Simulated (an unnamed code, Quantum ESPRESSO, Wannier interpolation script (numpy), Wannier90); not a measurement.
# AlFe3: cost and accuracy of the Hall conductivities

Aim: repeat the whole chain for AlFe3 with tighter settings, and see what each step buys.

Main program and level: unnamed code; PBE, plane waves, spinors with spin–orbit coupling; Wannier interpolation.

Most raw output is cut from this account.

## (1) The starting structure

Symmetry: Fm-3m, No. 225, cubic system. Conventional cell: a = 5.774 Å, b = 5.774 Å, c = 5.774 Å, α = 90.00°, β = 90.00°, γ = 90.00°. Al has 8 Fe at 2.50 Å nearest. Fe has 8 Fe at 2.50 Å nearest. Nearest to Fe lie 4 Al at 2.50 Å and 4 Fe at 2.50 Å. Farther neighbours are not listed.

As a file:

```cif
data_structure
_symmetry_space_group_name_H-M 'Fm-3m'
_symmetry_Int_Tables_number 225
_cell_length_a 5.7743
_cell_length_b 5.7743
_cell_length_c 5.7743
_cell_angle_alpha 90.000
_cell_angle_beta 90.000
_cell_angle_gamma 90.000
_cell_volume 192.53
loop_
_atom_site_label
_atom_site_type_symbol
_atom_site_symmetry_multiplicity
_atom_site_Wyckoff_symbol
_atom_site_fract_x
_atom_site_fract_y
_atom_site_fract_z
_atom_site_occupancy
Al1 Al 4 a 0.00000 0.00000 0.00000 1
Fe1 Fe 4 b 0.50000 0.00000 0.00000 1
Fe2 Fe 8 c 0.25000 0.75000 0.75000 1
```

The cell is taken from the Materials Project. The cell comes from a database of computed structures and need not be a phase that has been made.

## (2) The state with spin–orbit coupling, the unnamed code

Anomalous and spin Hall currents need spin–orbit coupling here, so the states are spinors from the start. The run fixes the density and the energy scale for the windows of the Wannier step. With the coupling on, the direction of the moments lowers the symmetry and decides which components may be finite. A path through the zone is solved too, as a test for the model.

Starting order: parallel moments, majority spin along (0.00, 0.00, 1.00).

The input, input.yaml:

```yaml
crystal:
  lattice:
    - [0.0, 2.8871421494, 2.8871421494]
    - [2.8871421494, 0.0, 2.8871421494]
    - [2.8871421494, 2.8871421494, 0.0]
  atoms:
    - { symbol: Al, position: [0.0, 0.0, 0.0] }
    - { symbol: Fe, position: [0.5, 0.5, 0.5], spin: 2.8, spin_axis: [0.0, 0.0, 1.0] }
    - { symbol: Fe, position: [0.25, 0.25, 0.25], spin: 2.8, spin_axis: [0.0, 0.0, 1.0] }
    - { symbol: Fe, position: [0.75, 0.75, 0.75], spin: 2.8, spin_axis: [0.0, 0.0, 1.0] }
kpoints:
  mp_grid: { grid: [5, 5, 5] }
  band_path:
    path:
      - [0.0, 0.0, 0.0]
      - [0.5, 0.0, 0.5]
      - [0.625, 0.25, 0.625]
      - [0.375, 0.375, 0.75]
      - [0.0, 0.0, 0.0]
      - [0.5, 0.5, 0.5]
    npoints: 15
scf:
  occupations: { method: fermi_dirac, width: 0.05 }
  n_extra_bands: 37
  max_iter: 120
hamiltonian:
  xc: pbe
  pseudopotentials: { kind: nc_fr }
magnetization:
  noncollinear: true
  spin_orbit: true
basis:
  ecutwfc: 860.0
output:
  write_bands: true
  eigenvalues: true
checkpoint:
  write: ck
```

Command:

```
dft run input.yaml --threads 16 --pin off --max-ram 30720MiB --backend cpu --events-out ev --progress --plain --runs-dir out
```

It took 9.1 s on 16 threads of Intel Xeon 6975P-C (Granite Rapids), shared host; peak memory 2.7 GiB; 2 min of CPU time.

Numbers from this step:

```
Fermi energy  : 15.82 eV
magnetization : 6.262 μB
```

The run ends ferromagnetic, in the typed pattern.

The cutoff lies under the one recommended for these potentials, to save time; total energies need not be converged at it.

## (3) The Wannier set

Hall sums need up to millions of k-points, far too many to solve directly. Wannier functions carry the Hamiltonian from a coarse mesh to any point. States in the frozen window are kept exactly on the mesh, and the wide outer window gives the s and p orbitals states to project on.

Trial orbitals: Al 3s, Al 3p, Fe 4s, Fe 4p and Fe 3d (62 spinor functions). The windows are counted from the Fermi energy of the run before: outer to 47.4 eV above it, frozen to 2.0 eV.

input.yaml, the sections that differ from step 2:

```yaml
kpoints:
  mp_grid: { grid: [5, 5, 5] }
checkpoint:
  read: ck
  post_process_only: true
output:
  wannier:
    kmesh: [4, 4, 4]
    projections:
      - { species: Al, l: s, shell: 3 }
      - { species: Al, l: p, shell: 3 }
      - { species: Fe, l: s, shell: 4 }
      - { species: Fe, l: p, shell: 4 }
      - { species: Fe, l: d, shell: 3 }
    seedname: w
    disentanglement:
      window: [6.06, 63.2]
      frozen_window: [6.06, 17.82]
      conv_tol: 1.0e-07
      mix: 0.5
    minimise: true
    conv_tol: 1.0e-05
    max_iter: 1500
    write_tb: true
    ahc: { kmesh: [16, 16, 16], sigma_tolerance_s_per_cm: 25.0 }
# crystal, scf, hamiltonian, magnetization, basis: as in step 2
```

Run time: 51 s. Hardware: 16 threads; peak memory 5.6 GiB.

Numbers from this step:

- gauge-invariant spread: 36.27 Å²
- total spread: 44.81 Å²
- line searches of the spread: 62
- subspace iterations: 297
- mean miss of frozen states between mesh points: 0.01112 eV

The run warns that some states missed the solver's threshold; the test on the path below shows whether that reached the model.

## (4) Interpolation on dense meshes

The Berry curvature peaks sharply where spin–orbit coupling splits states near the Fermi energy, so the sum is repeated on finer meshes, and a temperature smooths the occupation step.

A script picks the subspace from the projections, lowers the spread by a short descent, and takes spin and orbital operators from the orthonormalised projections. Pairs of states closer than 0.02 eV are damped in the spin and orbital sums (the key broadening serves the optics alone). Meshes are rounded to multiples of the Wannier mesh, and the results are averaged over the point group, which imposes its zeros and equalities. The tops of the windows are set anew from the energies on the Wannier mesh. Vectors are given as (σ_yz, σ_zx, σ_xy). The axis is that of the majority spin, which the programs print as a positive magnetization (up less down electrons); the magnetic moment of electrons points against their spin, so papers that count along it give the other sign.

The input, berry.in:

```
seed = w
model = projections
fermi_energy = 15.82061
temperature = 300
threads = 16
electrons = 27
moments = 0.000 0.000 -0.064  -0.000 -0.000 2.350  0.000 -0.000 1.974  0.000 0.000 1.974
meshes = 28 28 28  64 64 64  96 96 96
reduce_mesh = true
outer_window = 6.06 63.18
frozen_window = 6.06 17.82
subspace_iterations = 15
spread_steps = 150
start = atomic
broadening = 0.05
plane = -0.0 -0.5 -0.5  0 1 0  0 0 1
plane_points = 61
node_window = 0.2
node_mesh = 10
tight_binding_limit = true
bands_file = bands.tsv
path = 0 0 0  0.5 0 0.5  0.625 0.25 0.625  0.375 0.375 0.75  0 0 0  0.5 0.5 0.5
check_window = 1.5
```

Command:

```
python berry.py berry.in
```

The job ended after 2.4 min (16 threads; peak memory 1.1 GiB).

Counting electrons on the dense mesh moves the Fermi energy by -24 meV from the typed one; the mesh and smearing of the self-consistent run and the miss of the model all enter. All sums of the script use the moved value.

The model follows the run's bands within 1.5 eV of the Fermi energy to 11 meV r.m.s. and 87 meV at worst, inside the 50 and 400 meV that were set as limits.

On the meshes from coarse to fine the Hall conductivity along the spin axis at 300 K reads -499, -513 and -494 S/cm. The last step changes it by about 4 %.

On the meshes from coarse to fine the spin Hall component z:xy at 300 K reads -151, -150 and -151 (hbar/e) S/cm. The last step changes it by under 1 %, so at the Fermi energy the sum has settled for this model.

T = 300 K, mesh [96, 96, 96]. The anomalous Hall conductivity, xy by shift of the Fermi energy, zero at the neutral filling:

```csv
shift of the Fermi energy (eV),"anomalous Hall conductivity, xy (S/cm)"
-1.50,-322
-1.35,69.7
-1.20,-72.6
-1.05,-246
-0.95,-73.1
-0.80,-496
-0.65,-908
-0.50,-1395
-0.35,-832
-0.20,-390
-0.05,-822
0.00,-494
0.05,-268
0.20,-92.2
0.35,-144
0.50,-183
0.65,-146
0.80,-91
0.95,-97.1
1.05,-106
1.20,-242
1.35,-501
1.50,-324
```

T = 300 K, mesh [96, 96, 96]. The spin Hall conductivity, z:xy by shift of the Fermi energy, zero at the neutral filling:

shift of the Fermi energy (eV), spin Hall conductivity, z:xy ((hbar/e) S/cm) and a bar from the least value:
```
    -1.50         -4 #############
    -1.40          8 ##############
    -1.35         12 ##############
    -1.25       -162 #######
    -1.20       -120 #########
    -1.10         35 ###############
    -1.00         -2 #############
    -0.95        -40 ############
    -0.85         30 ###############
    -0.75         59 ################
    -0.70         92 #################
    -0.60        364 ############################
    -0.55        420 ##############################
    -0.45         20 ##############
    -0.35       -188 ######
    -0.30       -140 ########
    -0.20        -88 ##########
    -0.10       -335 
    -0.05       -275 ##
     0.00       -151 #######
     0.05        -74 ##########
     0.10        -39 ############
     0.20        -19 #############
     0.30        -14 #############
     0.35         -7 #############
     0.45         -7 #############
     0.55         -1 #############
     0.60         20 ##############
     0.70         74 ################
     0.75         85 #################
     0.85         50 ###############
     0.95         45 ###############
     1.00         55 ################
     1.10         67 ################
     1.20         94 #################
     1.25        116 ##################
     1.35        190 #####################
     1.40        246 #######################
     1.50        276 ########################
```

## (5) The state with spin–orbit coupling, the unnamed code

The chain is run anew with the cutoff, the self-consistent mesh and the top of the frozen window raised together, so their effects aren't told apart.

Starting order: parallel moments, majority spin along (0.00, 0.00, 1.00).

input.yaml, the sections that differ from step 3:

```yaml
kpoints:
  mp_grid: { grid: [6, 6, 6] }
  band_path:
    path:
      - [0.0, 0.0, 0.0]
      - [0.5, 0.0, 0.5]
      - [0.625, 0.25, 0.625]
      - [0.375, 0.375, 0.75]
      - [0.0, 0.0, 0.0]
      - [0.5, 0.5, 0.5]
    npoints: 15
basis:
  ecutwfc: 980.0
output:
  write_bands: true
  eigenvalues: true
checkpoint:
  write: ck
# crystal, scf, hamiltonian, magnetization: as in step 3
```

Command:

```
dft run input.yaml --threads 16 --pin off --max-ram 30720MiB --backend cpu --events-out ev --progress --plain --runs-dir out
```

Wall time 13 s (16 threads); peak memory 3.1 GiB; 3.2 min of CPU time.

Numbers from this step:

```yaml
fermi_energy: 15.84 eV
magnetization: 6.419 μB
```

The run ends ferromagnetic, in the typed pattern.

Against the run before, the free energy moves by -741 meV an atom.

## (6) Overlaps and projections

The Wannier step is made anew for this run.

Trial orbitals: Al 3s, Al 3p, Fe 4s, Fe 4p and Fe 3d (62 spinor functions). The windows are counted from the Fermi energy of the run before: outer to 47.4 eV above it, frozen to 3.0 eV.

input.yaml, the sections that differ from step 5:

```yaml
kpoints:
  mp_grid: { grid: [6, 6, 6] }
checkpoint:
  read: ck
  post_process_only: true
output:
  wannier:
    kmesh: [4, 4, 4]
    projections:
      - { species: Al, l: s, shell: 3 }
      - { species: Al, l: p, shell: 3 }
      - { species: Fe, l: s, shell: 4 }
      - { species: Fe, l: p, shell: 4 }
      - { species: Fe, l: d, shell: 3 }
    seedname: w
    disentanglement:
      window: [6.06, 63.22]
      frozen_window: [6.06, 18.84]
      conv_tol: 1.0e-07
      mix: 1.0
    minimise: true
    conv_tol: 1.0e-05
    max_iter: 1500
    write_tb: true
    ahc: { kmesh: [16, 16, 16], sigma_tolerance_s_per_cm: 25.0 }
# crystal, scf, hamiltonian, magnetization, basis: as in step 5
```

It took 57 s on 16 threads; peak memory 6.3 GiB.

Numbers from this step:

```
gauge-invariant spread                         : 36.67 Å²
total spread                                   : 45.30 Å²
line searches of the spread                    : 63
subspace iterations                            : 153
mean miss of frozen states between mesh points : 0.01409 eV
```

The run warns that some states missed the solver's threshold; the test on the path below shows whether that reached the model.

## (7) Sums over the zone

The script again builds its own model from the overlaps and sums it.

The input, berry.in:

```
seed = w
model = projections
fermi_energy = 15.84438
temperature = 300
threads = 16
electrons = 27
moments = -0.000 -0.000 -0.059  -0.000 -0.000 2.367  0.000 -0.000 2.038  0.000 -0.000 2.038
meshes = 28 28 28  64 64 64  96 96 96
reduce_mesh = true
outer_window = 6.06 63.08
frozen_window = 6.06 18.84
subspace_iterations = 15
spread_steps = 150
start = atomic
broadening = 0.1
plane = -0.0 -0.5 -0.5  0 1 0  0 0 1
plane_points = 61
node_window = 0.2
node_mesh = 10
tight_binding_limit = true
bands_file = bands.tsv
path = 0 0 0  0.5 0 0.5  0.625 0.25 0.625  0.375 0.375 0.75  0 0 0  0.5 0.5 0.5
check_window = 1.5
```

Command:

```
python berry.py berry.in
```

Elapsed: 2.4 min, on 16 threads; peak memory 1.1 GiB.

Counting electrons on the dense mesh moves the Fermi energy by -31 meV from the typed one; the mesh and smearing of the self-consistent run and the miss of the model all enter. All sums of the script use the moved value.

The model follows the run's bands within 1.5 eV of the Fermi energy to 12 meV r.m.s. and 121 meV at worst, inside the 50 and 400 meV that were set as limits.

On the meshes from coarse to fine the Hall conductivity along the spin axis at 300 K reads -608, -648 and -638 S/cm. The last step changes it by about 2 %, so at the Fermi energy the sum has settled for this model.

On the meshes from coarse to fine the spin Hall component z:xy at 300 K reads -164, -165 and -164 (hbar/e) S/cm. The last step changes it by under 1 %, so at the Fermi energy the sum has settled for this model.

## (8) Self-consistent run, the unnamed code

The chain is run anew with the cutoff, the self-consistent mesh, the Wannier mesh and the top of the frozen window raised together, so their effects aren't told apart.

Starting order: parallel moments, majority spin along (0.00, 0.00, 1.00).

input.yaml, the sections that differ from step 6:

```yaml
kpoints:
  mp_grid: { grid: [8, 8, 8] }
  band_path:
    path:
      - [0.0, 0.0, 0.0]
      - [0.5, 0.0, 0.5]
      - [0.625, 0.25, 0.625]
      - [0.375, 0.375, 0.75]
      - [0.0, 0.0, 0.0]
      - [0.5, 0.5, 0.5]
    npoints: 15
basis:
  ecutwfc: 1220.0
output:
  write_bands: true
  eigenvalues: true
checkpoint:
  write: ck
# crystal, scf, hamiltonian, magnetization: as in step 6
```

Command:

```
dft run input.yaml --threads 16 --pin off --max-ram 30720MiB --backend cpu --events-out ev --progress --plain --runs-dir out
```

Elapsed: 22 s, on 16 threads; peak memory 4.6 GiB.

Read from the output:

- Fermi energy: 15.83 eV
- magnetization: 6.292 μB

The run ends ferromagnetic, in the typed pattern.

Against the run before, the free energy moves by -127 meV an atom.

## (9) Overlaps and projections

Trial orbitals: Al 3s, Al 3p, Fe 4s, Fe 4p and Fe 3d (62 spinor functions). The windows are counted from the Fermi energy of the run before: outer to 47.4 eV above it, frozen to 4.0 eV.

input.yaml, the sections that differ from step 8:

```yaml
kpoints:
  mp_grid: { grid: [8, 8, 8] }
checkpoint:
  read: ck
  post_process_only: true
output:
  wannier:
    kmesh: [5, 5, 5]
    projections:
      - { species: Al, l: s, shell: 3 }
      - { species: Al, l: p, shell: 3 }
      - { species: Fe, l: s, shell: 4 }
      - { species: Fe, l: p, shell: 4 }
      - { species: Fe, l: d, shell: 3 }
    seedname: w
    disentanglement:
      window: [6.06, 63.21]
      frozen_window: [6.06, 19.83]
      conv_tol: 1.0e-07
      mix: 1.0
    minimise: true
    conv_tol: 1.0e-05
    max_iter: 1500
    write_tb: true
    ahc: { kmesh: [15, 15, 15], sigma_tolerance_s_per_cm: 10.0 }
# crystal, scf, hamiltonian, magnetization, basis: as in step 8
```

Run time: 2 min. Hardware: 16 threads; peak memory 8.2 GiB.

Numbers from this step:

| Quantity | Value |
| --- | --- |
| gauge-invariant spread | 38.39 Å² |
| total spread | 47.46 Å² |
| line searches of the spread | 79 |
| subspace iterations | 207 |
| mean miss of frozen states between mesh points | 0.007323 eV |

The run warns that some states missed the solver's threshold; the test on the path below shows whether that reached the model.

## (10) Berry-phase sums

The input, berry.in:

```
seed = w
model = projections
fermi_energy = 15.83317
temperature = 300
threads = 16
electrons = 27
moments = 0.000 0.000 -0.062  -0.000 -0.000 2.351  0.000 0.000 1.987  0.000 0.000 1.987
meshes = 30 30 30  65 65 65  95 95 95
reduce_mesh = true
outer_window = 6.06 63.03
frozen_window = 6.06 19.83
subspace_iterations = 15
spread_steps = 150
start = atomic
broadening = 0.1
plane = -0.0 -0.5 -0.5  0 1 0  0 0 1
plane_points = 61
node_window = 0.2
node_mesh = 10
tight_binding_limit = true
bands_file = bands.tsv
path = 0 0 0  0.5 0 0.5  0.625 0.25 0.625  0.375 0.375 0.75  0 0 0  0.5 0.5 0.5
check_window = 1.5
```

Command:

```
python berry.py berry.in
```

Wall time 3.2 min (16 threads); peak memory 2 GiB.

Counting electrons on the dense mesh moves the Fermi energy by -25 meV from the typed one; the mesh and smearing of the self-consistent run and the miss of the model all enter. All sums of the script use the moved value.

The model follows the run's bands within 1.5 eV of the Fermi energy to 3.5 meV r.m.s. and 35 meV at worst, inside the 50 and 400 meV that were set as limits.

On the meshes from coarse to fine the Hall conductivity along the spin axis at 300 K reads -514, -501 and -509 S/cm. The last step changes it by about 2 %, so at the Fermi energy the sum has settled for this model.

On the meshes from coarse to fine the spin Hall component z:xy at 300 K reads -141, -142 and -142 (hbar/e) S/cm. The last step changes it by under 1 %, so at the Fermi energy the sum has settled for this model.

## (11) Trends

```csv
run,Hall conductivity along the spin axis (S/cm),spin Hall conductivity ((hbar/e) S/cm),"miss along the path near the Fermi energy, r.m.s. (eV)",core-minutes
"860 eV, SCF 5×5×5, Wannier 4×4×4",-494,-151,0.0113,54
"980 eV, SCF 6×6×6, Wannier 4×4×4",-638,-164,0.0121,58
"1220 eV, SCF 8×8×8, Wannier 5×5×5",-509,-142,0.00345,89
```

The runs together. Table of anomalous Hall conductivity by shift of the Fermi energy, zero at the neutral filling:

```csv
shift of the Fermi energy (eV),"860 eV, SCF 5×5×5, Wannier 4×4×4 (S/cm)","980 eV, SCF 6×6×6, Wannier 4×4×4 (S/cm)","1220 eV, SCF 8×8×8, Wannier 5×5×5 (S/cm)"
-1.50,-322,-415,-326
-1.40,-334,-304,-207
-1.30,418,208,378
-1.20,-72.6,-274,-249
-1.10,-456,-503,-418
-1.00,-50.8,-64.4,-58.9
-0.90,-129,-246,-100
-0.80,-496,-594,-156
-0.65,-908,-1069,-946
-0.55,-1426,-1339,-1465
-0.45,-1122,-897,-1070
-0.35,-832,-795,-874
-0.25,-426,-433,-390
-0.15,-674,-670,-723
-0.05,-822,-894,-798
0.00,-494,-638,-509
0.05,-268,-356,-285
0.15,-127,-140,-116
0.25,-82.3,-99.7,-82
0.35,-144,-112,-148
0.45,-163,-155,-174
0.55,-201,-223,-227
0.65,-146,-180,-176
0.80,-91,-103,-90.4
0.90,-85.2,-74.2,-74.9
1.00,-95.6,-89.9,-97
1.10,-142,-140,-137
1.20,-242,-261,-242
1.30,-527,-538,-382
1.40,-364,-458,-323
1.50,-324,-489,-395
```

## (12) Results

```
Hall conductivity along the spin axis, 860 eV, SCF 5×5×5, Wannier 4×4×4  : -494 S/cm
Hall conductivity along the spin axis, 980 eV, SCF 6×6×6, Wannier 4×4×4  : -638 S/cm
Hall conductivity along the spin axis, 1220 eV, SCF 8×8×8, Wannier 5×5×5 : -509 S/cm
```

What this shows: From the first to the last of the runs compared the Hall conductivity along the spin axis goes from -494 to -509 S/cm, at 1.7 times the cost; the last two still differ by 129, so even the tightest is not shown to be converged. The spin Hall value goes -151 → -164 → -142. Even the last cutoff lies under the one recommended for the potentials. The net moment goes 6.26 → 6.42 → 6.29 μB, and the miss along the path 11 → 12 → 3.5 meV. Only the intrinsic part is computed; wherever there are carriers, scattering adds side-jump and skew parts of either sign. The typed magnetic state was kept; it was not shown to be the lowest, and a real sample may order otherwise. The cell comes from a database of computed structures and need not be a phase that has been made.

[Logs and program files are shortened in this print: banners, set-up blocks, solver, clock and traceback lines can be left out without a mark of their own.]

[Logs are printed without paths, hosts, clocks, repeated set-up lines and the standing remarks that a program may print on its own settings, such as how far it seeks lower states.]

[Hosts, paths, dates, database ids (printed as entryN), source tags and the programs' standing remarks are cut or masked in the printed files.]

[Where a cell is said to come from a database of computed structures, the database is the Materials Project.]

[Lattice constants of own cells that a recipe calls measured were typed without a cited source.]

[This study's Quantum ESPRESSO runs used version 7.5.]
